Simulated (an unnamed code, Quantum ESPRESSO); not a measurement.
# NbC (Fm-3m): electron–phonon coupling with Quantum ESPRESSO, part 3 of 5

Each step names its level of theory.

So far, highest frequency, solved or plainly interpolated (cm⁻¹): step 4 (phonons and couplings with ph.x: Fermi–Dirac smearing of …) 620. The relaxed cell has a = 4.485 Å (conventional setting).

**5. Matrix elements on the k mesh: PseudoDojo files, cutoff 1115.67 eV, Fermi–Dirac smearing of 0.1 eV**

The exported deformation potentials allow the same Gaussian double-delta sums that other programs print.

This step: DFT PBE, scalar-relativistic, plane waves, PseudoDojo norm-conserving pseudopotentials (unnamed code).

input.yaml

```yaml
crystal:
  lattice:
    - [0.0, 2.2427187139, 2.2427187139]
    - [2.2427187139, 0.0, 2.2427187139]
    - [2.2427187139, 2.2427187139, 0.0]
  atoms:
    - { symbol: Nb, position: [0.0, 0.0, 0.0] }
    - { symbol: C, position: [0.5, 0.5, 0.5] }
kpoints:
  mp_grid: { grid: [8, 8, 8] }
hamiltonian:
  xc: pbe
  pseudopotentials: { kind: nc, accuracy: standard }
scf:
  occupations: { method: fermi_dirac, width: 0.1 }
  n_extra_bands: 14
output:
  eigenvalues: true
basis:
  ecutwfc: 1115.667
phonons:
  method: dfpt
  qmesh: [2, 2, 2]
  temperatures: { t_max: 1000, t_step: 50 }
  qpath:
    path:
      - [[0.0, 0.0, 0.0], [0.5, 0.0, 0.5], [0.625, 0.25, 0.625]]
      - [[0.375, 0.375, 0.75], [0.0, 0.0, 0.0], [0.5, 0.5, 0.5], [0.5, 0.25, 0.75], [0.5, 0.0, 0.5]]
    npoints: 10
  electron_phonon_deformation_potentials: { window_half_width: 2.5 }
```

Run with:

```bash
$ dft run input.yaml --threads 4 --pin off --max-ram 8192MiB --backend cpu --events-out ev --progress --plain --runs-dir out
```

Numbers of over 12 decimals in the logs are rounded to 6 here.

The program printed:

```text
[...]
Crystal: 2 atoms, lattice volume = 22.561 Å³
Basis set: ecut = 1115.667 eV, 1917 PW (Γ), exchange–correlation on 72×72×72 points (8 copies of the dense FFT grid, shifted against one another)
Bands: 23, of which v1, the nominal top of the filled ones, is band 9 counted from 1 (8 counted from 0)
Symmetry: 48 space group operations
k-points: 29 of 512
[...]
SCF iter   1: F=—  HF=-1862.162227 eV  |F-HF|=—  |Δ(HF+E_count)|=         —  Δρ=1.66e-1  dr2=9.01e0  ethr=3.10e-3  ⟨swp⟩=6.1  Hψ=3906  notcnv=0  defer=80
[...]
SCF iter   9: F=-1859.902290 eV  HF=-1859.902290 eV  |F-HF|=2.27e-13  |Δ(HF+E_count)|=  4.55e-12  Δρ=4.18e-8  dr2=4.84e-13  ethr=1.00e-12  ⟨swp⟩=15.2  Hψ=4749  notcnv=0
SCF 1 converged in 9 iterations: F = -1859.902290 eV  dr2 = 4.84e-13
phonons: the bands overlap, so this run is a metal and interpolates without the dipole-dipole term. If the crystal is really an insulator or semiconductor, its LO-TO splitting is missing
NSCF: frozen V_eff on 29 k-points
[...]
DFPT response loops at q = (0, 0, 0) (fractional): preconditioner auto → Kerker (q_TF=auto, 2.603 Å⁻¹) (partly filled bands, converged f_vac=0.000); β = 1.00, the filter's whole step (`scf.mixing.beta` (0.50) is not read by the response loops under this deck's `scf.mixing.preconditioner`; to damp them name `kerker` or `kerker_dos`, under which they read `scf.mixing.beta`, and type it under 1.00, their step now; both keys bind the ground state too); Anderson in place of MSR1; while a model of the screening serves, it and β = 1 on shorter waves in the place of filter and β
[...]
SCF converged after 9 iterations
Free energy (F): -1859.902290 eV
[...]
Internal energy: -1859.877229 eV  (E = F + TS)
E sigma→0 (E₀):  -1859.889760 eV
Entropy (-TS):   -0.025061 eV (-12.530 meV/atom)
Fermi energy:    18.818153 eV
[...]
--- Band table (eV; the first three rows and the last of 29) ---
  k-point 0: bands = [... 5 lower, 17.4591, 17.4591, 17.4591, 18.5433, 18.5433, 18.5433, 19.0997, 19.0997, ... 10 higher]
  k-point 1: bands = [... 5 lower, 16.1189, 16.5067, 16.5067, 18.0421, 18.0421, 19.1781, 21.3153, 21.3153, ... 10 higher]
  k-point 2: bands = [... 5 lower, 14.1194, 14.9732, 14.9732, 18.9757, 18.9757, 19.9073, 24.0033, 24.0033, ... 10 higher]
  k-point 28: bands = [... 5 lower, 14.1562, 14.3933, 14.3933, 20.2697, 20.2697, 21.9283, 23.8801, 24.0400, ... 10 higher]
--- Phonons (Γ-DFPT): 2 representative perturbations + reference (Σ response iterations 10) ---
  ASR residual: 5.713e-4 → 0.000e0 eV/Å²; symmetrization residual: 7.138e-11 eV/Å²
  ASR residual per site (eV/Å²): 5.71e-4 1.10e-4
  Γ frequencies (cm⁻¹): 0.00 0.00 0.00 514.24 514.24 514.24
--- Phonons (arbitrary-q DFPT): 3 irreducible q on the 2×2×2 mesh ---
  q = [0.0000, 0.0000, 0.0000] (star 1, of the zone-centre solve; hermiticity 1.38e-11, symmetrization 1.15e-14): -0.00 -0.00 0.00 514.24 514.24 514.24
  q = [0.0000, 0.0000, -0.5000] (star 4, 2 solved perturbations in 150 linear systems a pass and spin channel, the states on 65 of 512 k-point pairs; hermiticity 2.43e-14, symmetrization 2.32e-14): 112.91 112.91 197.75 583.86 583.86 658.50
[...]
sum rule: each row above includes the acoustic sum rule's correction from the zone centre's row sums; it moved no ω² by more than (1.58 cm⁻¹)²
  mesh force constants: q→R imaginary residual 2.14e-17; ASR residual 5.713e-4 → 0.000e0 eV/Å²; symmetrization residual 1.776e-14 eV/Å²
  interpolated dispersion: 62 rows × 6 modes
  density of states and harmonic sums: on the 24×24×24 q-mesh, interpolated from the force constants of a 2×2×2 supercell (no non-analytic term)
  largest difference from the sums on the solved wave vectors: F 5.42e-2 eV, S 8.65e-5 and C_V 3.23e-5 eV/K
  zero-point energy: 0.137209 eV/cell   skipped modes (ω ≤ 0): 3   left out of the sums: 3.62e-5 of the cell's modes: C_V's classical limit lies that fraction below 3 k_B per atom; for a crystal, a wire or a layer, F and S can be off by more, and a phonons.interpolated_qmesh denser along its periods is the remedy for the sampling
Electron–phonon deformation potentials of 3 wavevectors written to <dir>
```

Wall time 12 s (4 threads of Intel Xeon 6975P-C (Granite Rapids), shared host); peak memory 1.8 GiB; 40 s of CPU time.

Reading the cycles: dr2 is the Hartree energy of the density residual (eV), the measure of convergence; HF is the Harris–Foulkes estimate of the energy, which meets the free energy F at convergence.

This step gave:

| Item | Value |
| --- | --- |
| zero point energy | 0.1372 eV/cell |
| share of imaginary modes in the plain interpolation between solved wavevectors | 0 |
| highest frequency, solved or plainly interpolated | 658.5 cm⁻¹ |
| Debye temperature (second moment) | 787 K |

Allen's double-delta sum on the run's k mesh, delta = exp(-(x/sigma)^2)/(sigma sqrt(pi)); at the zone centre the sum is no linewidth. Double-delta sums:

| q1 | q2 | q3 | star | mode | omega (meV) | lambda_q, sigma 0.05 eV | lambda_q, sigma 0.1 eV | lambda_q, sigma 0.2 eV | lambda_q, sigma 0.3 eV | lambda_q, sigma 0.4 eV | half width at sigma 0.2 (meV) | <D²> at sigma 0.2 ((eV/Å)²) | nesting at sigma 0.2 (1/eV²) |
| --- | --- | --- | --- | --- | --- | --- | --- | --- | --- | --- | --- | --- | --- |
| 0 | 0 | 0 | 1 | 1 | -9.78e-7 | - | - | - | - | - | 4.69e-5 | 6.00e-4 | 0.6234 |
| 0 | 0 | 0 | 1 | 2 | -3.06e-7 | - | - | - | - | - | 4.69e-5 | 6.00e-4 | 0.6234 |
| 0 | 0 | 0 | 1 | 3 | 6.27e-7 | - | - | - | - | - | 4.69e-5 | 6.00e-4 | 0.6234 |
| 0 | 0 | 0 | 1 | 4 | 63.76 | 1.19e-23 | 1.60e-7 | 0.01632 | 0.05677 | 0.06513 | 0.07444 | 0.954 | 0.6234 |
| 0 | 0 | 0 | 1 | 5 | 63.76 | 1.19e-23 | 1.60e-7 | 0.01632 | 0.05677 | 0.06513 | 0.07444 | 0.954 | 0.6234 |
| 0 | 0 | 0 | 1 | 6 | 63.76 | 1.19e-23 | 1.60e-7 | 0.01632 | 0.05677 | 0.06513 | 0.07444 | 0.954 | 0.6234 |
| 0 | 0 | -0.5 | 4 | 1 | 14 | 0.2222 | 0.3171 | 0.5657 | 0.8873 | 0.9685 | 0.1244 | 8.273 | 0.1201 |
| 0 | 0 | -0.5 | 4 | 2 | 14 | 0.2222 | 0.3171 | 0.5657 | 0.8873 | 0.9685 | 0.1244 | 8.273 | 0.1201 |
| 0 | 0 | -0.5 | 4 | 3 | 24.52 | 0.3374 | 0.4569 | 0.6281 | 1.031 | 1.165 | 0.4235 | 28.18 | 0.1201 |
| 0 | 0 | -0.5 | 4 | 4 | 72.39 | 0.03321 | 0.04316 | 0.03797 | 0.04718 | 0.051 | 0.2232 | 14.85 | 0.1201 |
| 0 | 0 | -0.5 | 4 | 5 | 72.39 | 0.03321 | 0.04316 | 0.03797 | 0.04718 | 0.051 | 0.2232 | 14.85 | 0.1201 |
| 0 | 0 | -0.5 | 4 | 6 | 81.64 | 8.00e-4 | 0.003228 | 0.03618 | 0.07768 | 0.09348 | 0.2705 | 17.99 | 0.1201 |
| 0 | -0.5 | -0.5 | 3 | 1 | 24.35 | 0.01206 | 0.1165 | 0.1161 | 0.1225 | 0.1233 | 0.0772 | 2.705 | 0.228 |
| 0 | -0.5 | -0.5 | 3 | 2 | 24.35 | 0.01206 | 0.1165 | 0.1161 | 0.1225 | 0.1233 | 0.0772 | 2.705 | 0.228 |
| 0 | -0.5 | -0.5 | 3 | 3 | 28.33 | 0.03457 | 0.2261 | 0.1506 | 0.1067 | 0.07854 | 0.1356 | 4.751 | 0.228 |
| 0 | -0.5 | -0.5 | 3 | 4 | 66.55 | 0.01021 | 0.08545 | 0.07101 | 0.05769 | 0.06168 | 0.3528 | 12.36 | 0.228 |
| 0 | -0.5 | -0.5 | 3 | 5 | 66.55 | 0.01021 | 0.08545 | 0.07101 | 0.05769 | 0.06168 | 0.3528 | 12.36 | 0.228 |
| 0 | -0.5 | -0.5 | 3 | 6 | 71.19 | 0.02193 | 0.1434 | 0.08893 | 0.05741 | 0.04255 | 0.5055 | 17.71 | 0.228 |

Mean over the q mesh without its centre; few wavevectors enter, so none of the widths can be taken as converged. Table of coupling constant λ, lambda by Gaussian width:

| Gaussian width (eV) | coupling constant λ, lambda |
| --- | --- |
| 0.050 | 0.528 |
| 0.100 | 1.01 |
| 0.200 | 1.33 |
| 0.300 | 1.93 |
| 0.400 | 2.10 |

Among the solved wavevectors the lowest mode, translations apart, is 113 cm⁻¹, so these are real on this k mesh.

(Part 3 of 5 ends here.)

[Logs are printed without paths, hosts, clocks, repeated set-up lines and the standing remarks that a program may print on its own settings, such as how far it seeks lower states.]

[Hosts, paths, dates, database ids (printed as entryN), source tags and the programs' standing remarks are cut or masked in the printed files.]

[This study's Quantum ESPRESSO runs used version 7.5.]
